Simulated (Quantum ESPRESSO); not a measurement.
# Magnetic state of NaCoO2 from several starts

Wanted: the moments of NaCoO2 and the energy of each order that was tried.

Program: Quantum ESPRESSO 7.5. Level of theory: PBEsol; plane waves with GBRV 1.5 PBEsol potentials, no spin-orbit coupling. Results are calculated unless marked as measured.

### Step 1. Starting point

The structure is trigonal, space group R-3m (No. 166). The conventional cell has a = 2.881 Å, b = 2.881 Å, c = 15.440 Å, α = 90.00°, β = 90.00°, γ = 120.00°. Nearest to Na lie 6 O at 2.30 Å. Co has 6 O at 1.93 Å nearest. Nearest to O lie 3 Co at 1.93 Å and 3 Na at 2.30 Å. Farther neighbours and most contacts between anions are not listed.

The cell comes from Materials Project 2023-11-01, a database of computed structures, and need not be the stable phase.

### Step 2. Run 1, typed as ferro +

The signs are those of the starting moments on the seeded atoms, the atoms that are given a moment.

pw.in

```
&CONTROL
  calculation = 'scf'
  prefix = 'pwscf'
  outdir = './tmp'
  pseudo_dir = './pseudo'
  disk_io = 'nowf'
/
&SYSTEM
  ibrav = 0
  nat = 4
  ntyp = 3
  ecutwfc = 40
  ecutrho = 280
  nbnd = 29
  occupations = 'smearing'
  smearing = 'fd'
  degauss = 0.00367493
  nspin = 2
  starting_magnetization(1) = 0
  starting_magnetization(2) = 0.1765
  starting_magnetization(3) = 0
/
&ELECTRONS
  conv_thr = 8d-09
  electron_maxstep = 150
  mixing_beta = 0.3
/
ATOMIC_SPECIES
Na     22.9898 na_pbesol_v1.5.uspp.F.UPF
Co     58.9332 co_pbesol_v1.2.uspp.F.UPF
O      15.9990 o_pbesol_v1.2.uspp.F.UPF
CELL_PARAMETERS angstrom
   1.4406845822    0.8317796313    5.1466551420
  -1.4406845822    0.8317796313    5.1466551420
   0.0000000000   -1.6635592627    5.1466551420
ATOMIC_POSITIONS crystal
Na      0.0000000000    0.0000000000    0.0000000000
Co      0.5000000000    0.5000000000    0.5000000000
O       0.2305929400    0.2305929400    0.2305929400
O       0.7694070600    0.7694070600    0.7694070600
K_POINTS automatic
8 8 8 0 0 0
```

Command:

```
> OMP_NUM_THREADS=1 mpirun -n 4 pw.x -nk 4 -in pw.in > pw.out
```

Output:

```text
Program PWSCF v.7.5 starts

     Message from routine setup:
     using ibrav=0 with symmetry is DISCOURAGED, use correct ibrav instead

     K-points division:     npool     =       4
     Subspace diagonalization in iterative solution of the eigenvalue problem:

     G-vector sticks info
     --------------------
     sticks:   dense  smooth     PW     G-vecs:    dense   smooth      PW
     Sum        1195     677    245                19785     8493    1805

     Using Slab Decomposition

     bravais-lattice index     =            0
     lattice parameter (alat)  =      10.2212  a.u.
     unit-cell volume          =     249.7182 (a.u.)^3
     number of atoms/cell      =            4
     number of atomic types    =            3
     number of electrons       =        38.00
     number of Kohn-Sham states=           29
     kinetic-energy cutoff     =      40.0000  Ry
     charge density cutoff     =     280.0000  Ry
     scf convergence threshold =      8.0E-09
     mixing beta               =       0.3000
     number of iterations used =            8  plain     mixing
     Exchange-correlation= SLA  PW   PSX  PSC
                           (   1   4  10   8   0   0   0)

     celldm(1)=  10.221215  celldm(2)=   0.000000  celldm(3)=   0.000000
     celldm(4)=   0.000000  celldm(5)=   0.000000  celldm(6)=   0.000000

     crystal axes: (cart. coord. in units of alat)
               a(1) = (   0.266358   0.153782   0.951528 )
               a(2) = (  -0.266358   0.153782   0.951528 )
               a(3) = (   0.000000  -0.307563   0.951528 )

     reciprocal axes: (cart. coord. in units 2 pi/alat)
               b(1) = (  1.877175  1.083788  0.350314 )
               b(2) = ( -1.877175  1.083788  0.350314 )
               b(3) = ( -0.000000 -2.167575  0.350314 )

     PseudoPot. # 1 for Na read from file:
     na_pbesol_v1.5.uspp.F.UPF
     Pseudo is Ultrasoft, Zval =  9.0
     Generated by new atomic code, or converted to UPF format
     Using radial grid of  819 points,  5 beta functions with:
                l(1) =   0
                l(2) =   0
                l(3) =   1
                l(4) =   1
                l(5) =   2
     Q(r) pseudized with  8 coefficients,  rinner =    1.250   1.250   1.250
                                                       1.250   1.250

     PseudoPot. # 2 for Co read from file:
     co_pbesol_v1.2.uspp.F.UPF
     Pseudo is Ultrasoft + core correction, Zval = 17.0
     Generated by new atomic code, or converted to UPF format
     Using radial grid of  863 points,  6 beta functions with:
                l(1) =   0
                l(2) =   0
                l(3) =   1
                l(4) =   1
                l(5) =   2
                l(6) =   2
     Q(r) pseudized with  8 coefficients,  rinner =    1.200   1.200   1.200
                                                       1.200   1.200

     PseudoPot. # 3 for O  read from file:
     o_pbesol_v1.2.uspp.F.UPF
     Pseudo is Ultrasoft + core correction, Zval =  6.0
     Generated by new atomic code, or converted to UPF format
     Using radial grid of  737 points,  5 beta functions with:
                l(1) =   0
                l(2) =   0
                l(3) =   1
                l(4) =   1
                l(5) =   2
     Q(r) pseudized with  8 coefficients,  rinner =    0.900   0.900   0.900
                                                       0.900   0.900

     atomic species   valence    mass     pseudopotential
     Na                9.00    22.98980     Na( 1.00)
     Co               17.00    58.93320     Co( 1.00)
     O                 6.00    15.99900     O ( 1.00)

     Starting magnetic structure
     atomic species   magnetization
     Na              0.000
     Co              0.176
     O               0.000

     12 Sym. Ops., with inversion, found

   Cartesian axes

     site n.     atom                  positions (alat units)
         1        Na     tau(   1) = (   0.0000000   0.0000000   0.0000000  )
         2        Co     tau(   2) = (   0.0000000  -0.0000000   1.4272914  )
         3        O      tau(   3) = (   0.0000000  -0.0000000   0.6582466  )
         4        O      tau(   4) = (   0.0000000  -0.0000000   2.1963362  )

     number of k points=    65  Fermi-Dirac smearing, width (Ry)=  0.0037
                       cart. coord. in units 2pi/alat
        k(    1) = (   0.0000000   0.0000000   0.0000000), wk =   0.0019531
        k(    2) = (  -0.0000000  -0.2709469   0.0437892), wk =   0.0117188
        k(    3) = (  -0.0000000  -0.5418938   0.0875785), wk =   0.0117188
        k(    4) = (  -0.0000000  -0.8128406   0.1313677), wk =   0.0117188
        k(    5) = (   0.0000000   1.0837875  -0.1751569), wk =   0.0058594
        [... 60 further k-points ...]

     Dense  grid:    19785 G-vectors     FFT dimensions: (  60,  60,  60)

     Smooth grid:     8493 G-vectors     FFT dimensions: (  45,  45,  45)

     Check: negative core charge=   -0.000025
     Generating pointlists ...
     new r_m :   0.1753 (alat units)  1.7918 (a.u.) for type    1
     new r_m :   0.1475 (alat units)  1.5078 (a.u.) for type    2
     new r_m :   0.1475 (alat units)  1.5078 (a.u.) for type    3

     Initial potential from superposition of free atoms

     starting charge      36.9936, renormalised to      38.0000
     Starting wfcs are   26 randomized atomic wfcs +    3 random wfcs

     Self-consistent Calculation

     iteration #  1     ecut=    40.00 Ry     beta= 0.30
     Davidson diagonalization with overlap
     ethr =  1.00E-02,  avg # of iterations =  5.0

     total energy              =    -457.07137885 Ry
     estimated scf accuracy    <       3.46161471 Ry

     total magnetization       =     3.75 Bohr mag/cell
     absolute magnetization    =     3.75 Bohr mag/cell

     iteration #  2     ecut=    40.00 Ry     beta= 0.30
     Davidson diagonalization with overlap
     ethr =  9.11E-03,  avg # of iterations =  2.0

     total energy              =    -457.41863771 Ry
     estimated scf accuracy    <       3.82678083 Ry

     total magnetization       =     0.13 Bohr mag/cell
     absolute magnetization    =     1.03 Bohr mag/cell

     iteration #  3     ecut=    40.00 Ry     beta= 0.30
     Davidson diagonalization with overlap
     ethr =  9.11E-03,  avg # of iterations =  1.0

     total energy              =    -457.85944757 Ry
     estimated scf accuracy    <       0.38330600 Ry

     total magnetization       =     3.14 Bohr mag/cell
     absolute magnetization    =     3.14 Bohr mag/cell

     [... further iterations left out ...]

     iteration # 21     ecut=    40.00 Ry     beta= 0.30
     Davidson diagonalization with overlap
     ethr =  7.62E-09,  avg # of iterations =  1.3

     total energy              =    -458.00150424 Ry
     estimated scf accuracy    <       0.00000013 Ry

     total magnetization       =    -0.00 Bohr mag/cell
     absolute magnetization    =     0.00 Bohr mag/cell

     iteration # 22     ecut=    40.00 Ry     beta= 0.30
     Davidson diagonalization with overlap
     ethr =  3.36E-10,  avg # of iterations =  2.0

     total energy              =    -458.00150429 Ry
     estimated scf accuracy    <       0.00000004 Ry

     total magnetization       =     0.00 Bohr mag/cell
     absolute magnetization    =     0.00 Bohr mag/cell

     iteration # 23     ecut=    40.00 Ry     beta= 0.30
     Davidson diagonalization with overlap
     ethr =  1.06E-10,  avg # of iterations =  2.0

     total energy              =    -458.00150431 Ry
     estimated scf accuracy    <       0.00000002 Ry

     total magnetization       =    -0.00 Bohr mag/cell
     absolute magnetization    =     0.00 Bohr mag/cell

     iteration # 24     ecut=    40.00 Ry     beta= 0.30
     Davidson diagonalization with overlap
     ethr =  5.71E-11,  avg # of iterations =  1.1

     Magnetic moment per site  (integrated on atomic sphere of radius R)
     atom   1 (R=0.175)  charge=  7.9852  magn= -0.0000
     atom   2 (R=0.148)  charge= 14.1852  magn=  0.0000
     atom   3 (R=0.148)  charge=  5.3178  magn=  0.0000
     atom   4 (R=0.148)  charge=  5.3178  magn=  0.0000

     End of self-consistent calculation

     Number of k-points >= 100: set verbosity='high' to print the bands.

     the Fermi energy is    11.2937 ev

!    total energy              =    -458.00150431 Ry
     estimated scf accuracy    <          7.0E-10 Ry
     smearing contrib. (-TS)   =      -0.00000042 Ry
     internal energy E=F+TS    =    -458.00150389 Ry

     The total energy is F=E-TS. E is the sum of the following terms:
     one-electron contribution =    -292.09044559 Ry
     hartree contribution      =     165.96941685 Ry
     xc contribution           =     -60.95537924 Ry
     ewald contribution        =    -270.92509592 Ry

     total magnetization       =    -0.00 Bohr mag/cell
     absolute magnetization    =     0.00 Bohr mag/cell

     convergence has been achieved in  24 iterations

=------------------------------------------------------------------------------=
   JOB DONE.
=------------------------------------------------------------------------------=
```

Elapsed: 65 s, on 4 MPI ranks of AMD EPYC 9R14 (Zen 4), shared host; peak memory 0.54 GiB.

The spin moment in the atom's sphere vanishes on all atoms.

Numbers from this step:

| Property | Result |
| --- | --- |
| smearing term TS | 5.69e-6 eV |
| magnetization | 0 μB |
| absolute magnetization | 0 μB |
| final state | non-magnetic |

### Step 3. Start 2: antiferro q=(0,1/2,1/2) +−

The cell is doubled to 8 atoms to hold this order. The wavevector q is in fractions of the reciprocal vectors of the crystal's primitive cell, as the cells of these inputs are built from it; moments change sign between cells as cos(2π q·R).

pw.in

```
&CONTROL
  calculation = 'scf'
  prefix = 'pwscf'
  outdir = './tmp'
  pseudo_dir = './pseudo'
  disk_io = 'nowf'
/
&SYSTEM
  ibrav = 0
  nat = 8
  ntyp = 4
  ecutwfc = 40
  ecutrho = 280
  nbnd = 50
  occupations = 'smearing'
  smearing = 'fd'
  degauss = 0.00367493
  nspin = 2
  starting_magnetization(1) = 0
  starting_magnetization(2) = 0.1765
  starting_magnetization(3) = -0.1765
  starting_magnetization(4) = 0
/
&ELECTRONS
  conv_thr = 1.6d-08
  electron_maxstep = 150
  mixing_beta = 0.3
/
ATOMIC_SPECIES
Na     22.9898 na_pbesol_v1.5.uspp.F.UPF
Co1    58.9332 co_pbesol_v1.2.uspp.F.UPF
Co2    58.9332 co_pbesol_v1.2.uspp.F.UPF
O      15.9990 o_pbesol_v1.2.uspp.F.UPF
CELL_PARAMETERS angstrom
   1.4406845822    0.8317796313    5.1466551420
  -2.8813691644    1.6635592626   10.2933102840
  -1.4406845822   -0.8317796314   10.2933102840
ATOMIC_POSITIONS crystal
Na      0.0000000000    0.0000000000    0.0000000000
Na      0.0000000000    0.5000000000    0.0000000000
Co1     0.5000000000    0.0000000000    0.5000000000
Co2     0.5000000000    0.5000000000    0.5000000000
O       0.2305929400    0.0000000000    0.2305929400
O       0.2305929400    0.5000000000    0.2305929400
O       0.7694070600    0.0000000000    0.7694070600
O       0.7694070600    0.5000000000    0.7694070600
K_POINTS automatic
8 4 8 0 0 0
```

Output:

```text
[banner, memory and clock lines left out]
Program PWSCF v.7.5 starts

     Message from routine setup:
     using ibrav=0 with symmetry is DISCOURAGED, use correct ibrav instead

     bravais-lattice index     =            0
     lattice parameter (alat)  =      10.2212  a.u.
     unit-cell volume          =     499.4363 (a.u.)^3
     number of atoms/cell      =            8
     number of atomic types    =            4
     number of electrons       =        76.00
     number of Kohn-Sham states=           50
     kinetic-energy cutoff     =      40.0000  Ry
     charge density cutoff     =     280.0000  Ry
     scf convergence threshold =      1.6E-08
     mixing beta               =       0.3000
     number of iterations used =            8  plain     mixing
     Exchange-correlation= SLA  PW   PSX  PSC
                           (   1   4  10   8   0   0   0)

     celldm(1)=  10.221215  celldm(2)=   0.000000  celldm(3)=   0.000000
     celldm(4)=   0.000000  celldm(5)=   0.000000  celldm(6)=   0.000000

     crystal axes: (cart. coord. in units of alat)
               a(1) = (   0.266358   0.153782   0.951528 )
               a(2) = (  -0.532715   0.307563   1.903055 )
               a(3) = (  -0.266358  -0.153782   1.903055 )

     reciprocal axes: (cart. coord. in units 2 pi/alat)
               b(1) = (  1.877175  1.083788  0.350314 )
               b(2) = ( -0.938588  1.625681  0.000000 )
               b(3) = ( -0.000000 -2.167575  0.350314 )

     PseudoPot. # 1 for Na read from file:
     na_pbesol_v1.5.uspp.F.UPF
     Pseudo is Ultrasoft, Zval =  9.0

     PseudoPot. # 2 for Co read from file:
     co_pbesol_v1.2.uspp.F.UPF
     Pseudo is Ultrasoft + core correction, Zval = 17.0

     PseudoPot. # 3 for Co read from file:
     co_pbesol_v1.2.uspp.F.UPF
     Pseudo is Ultrasoft + core correction, Zval = 17.0

     PseudoPot. # 4 for O  read from file:
     o_pbesol_v1.2.uspp.F.UPF
     Pseudo is Ultrasoft + core correction, Zval =  6.0

     atomic species   valence    mass     pseudopotential
     Na                9.00    22.98980     Na( 1.00)
     Co1              17.00    58.93320     Co( 1.00)
     Co2              17.00    58.93320     Co( 1.00)
     O                 6.00    15.99900     O ( 1.00)

     Starting magnetic structure
     atomic species   magnetization
     Na              0.000
     Co1             0.176
     Co2            -0.176
     O               0.000

      4 Sym. Ops., with inversion, found

   Cartesian axes

     site n.     atom                  positions (alat units)
         1        Na     tau(   1) = (   0.0000000   0.0000000   0.0000000  )
         2        Na     tau(   2) = (  -0.2663577   0.1537817   0.9515276  )
         3        Co1    tau(   3) = (   0.0000000  -0.0000000   1.4272914  )
         4        Co2    tau(   4) = (  -0.2663577   0.1537817   2.3788190  )
         5        O      tau(   5) = (   0.0000000  -0.0000000   0.6582466  )
         6        O      tau(   6) = (  -0.2663577   0.1537817   1.6097742  )
         7        O      tau(   7) = (   0.0000000  -0.0000000   2.1963362  )
         8        O      tau(   8) = (  -0.2663577   0.1537817   3.1478638  )

     number of k points=    86  Fermi-Dirac smearing, width (Ry)=  0.0037
                       cart. coord. in units 2pi/alat
        k(    1) = (   0.0000000   0.0000000   0.0000000), wk =   0.0039062
        k(    2) = (  -0.0000000  -0.2709469   0.0437892), wk =   0.0156250
        k(    3) = (  -0.0000000  -0.5418938   0.0875785), wk =   0.0156250
        k(    4) = (  -0.0000000  -0.8128406   0.1313677), wk =   0.0156250
        k(    5) = (   0.0000000   1.0837875  -0.1751569), wk =   0.0039062
        [... 81 further k-points ...]

     Dense  grid:    39537 G-vectors     FFT dimensions: (  60, 120, 108)

     Smooth grid:    17043 G-vectors     FFT dimensions: (  45,  90,  80)

     Check: negative core charge=   -0.000025
     Generating pointlists ...
     new r_m :   0.1753 (alat units)  1.7918 (a.u.) for type    1
     new r_m :   0.1475 (alat units)  1.5078 (a.u.) for type    2
     new r_m :   0.1475 (alat units)  1.5078 (a.u.) for type    3
     new r_m :   0.1475 (alat units)  1.5078 (a.u.) for type    4

     Initial potential from superposition of free atoms

     starting charge      73.9871, renormalised to      76.0000
     Starting wfcs are   52 randomized atomic wfcs

     Self-consistent Calculation

     iteration #  1     ecut=    40.00 Ry     beta= 0.30
     Davidson diagonalization with overlap
     ethr =  1.00E-02,  avg # of iterations =  5.3

     total energy              =    -914.22339009 Ry
     estimated scf accuracy    <       6.68022803 Ry

     total magnetization       =     0.00 Bohr mag/cell
     absolute magnetization    =     6.80 Bohr mag/cell

     iteration #  2     ecut=    40.00 Ry     beta= 0.30
     Davidson diagonalization with overlap
     ethr =  8.79E-03,  avg # of iterations =  2.1

     total energy              =    -914.99014644 Ry
     estimated scf accuracy    <       6.59512578 Ry

     total magnetization       =    -0.00 Bohr mag/cell
     absolute magnetization    =     1.88 Bohr mag/cell

     [... further iterations left out ...]

     iteration # 18     ecut=    40.00 Ry     beta= 0.30
     Davidson diagonalization with overlap
     ethr =  2.82E-10,  avg # of iterations =  1.0

     total energy              =    -916.00300877 Ry
     estimated scf accuracy    <       0.00000004 Ry

     total magnetization       =    -0.00 Bohr mag/cell
     absolute magnetization    =     0.00 Bohr mag/cell

     iteration # 19     ecut=    40.00 Ry     beta= 0.30
     Davidson diagonalization with overlap
     ethr =  5.80E-11,  avg # of iterations =  2.0

     Magnetic moment per site  (integrated on atomic sphere of radius R)
     atom   1 (R=0.175)  charge=  7.9852  magn= -0.0000
     atom   2 (R=0.175)  charge=  7.9852  magn= -0.0000
     atom   3 (R=0.148)  charge= 14.1849  magn= -0.0000
     atom   4 (R=0.148)  charge= 14.1849  magn=  0.0000
     atom   5 (R=0.148)  charge=  5.3179  magn= -0.0000
     atom   6 (R=0.148)  charge=  5.3179  magn=  0.0000
     atom   7 (R=0.148)  charge=  5.3179  magn= -0.0000
     atom   8 (R=0.148)  charge=  5.3179  magn=  0.0000

     End of self-consistent calculation

     Number of k-points >= 100: set verbosity='high' to print the bands.

     the Fermi energy is    11.2937 ev

!    total energy              =    -916.00300879 Ry
     estimated scf accuracy    <          4.3E-09 Ry
     smearing contrib. (-TS)   =      -0.00000084 Ry
     internal energy E=F+TS    =    -916.00300796 Ry

     The total energy is F=E-TS. E is the sum of the following terms:
     one-electron contribution =    -584.18089524 Ry
     hartree contribution      =     331.93881758 Ry
     xc contribution           =    -121.91073846 Ry
     ewald contribution        =    -541.85019183 Ry

     total magnetization       =     0.00 Bohr mag/cell
     absolute magnetization    =     0.00 Bohr mag/cell

     convergence has been achieved in  19 iterations
```

Elapsed: 5.8 min, on 4 MPI ranks; peak memory 1.4 GiB; 23 min of CPU time.

The spin moment in the atom's sphere vanishes on all atoms.

This step gave:

| Item | Value |
| --- | --- |
| smearing term TS | 1.14e-5 eV |
| magnetization | 0 μB |
| absolute magnetization | 0 μB |
| final state | non-magnetic |

[end of part 1 of 2]

[Logs and program files are shortened in this print: banners, set-up blocks, solver, clock and traceback lines can be left out without a mark of their own.]

[Logs are printed without paths, hosts, clocks, repeated set-up lines and the standing remarks that a program may print on its own settings, such as how far it seeks lower states.]

[Hosts, paths, dates, database ids (printed as entryN), source tags and the programs' standing remarks are cut or masked in the printed files.]

[Where a cell is said to come from a database of computed structures, the database is the Materials Project.]
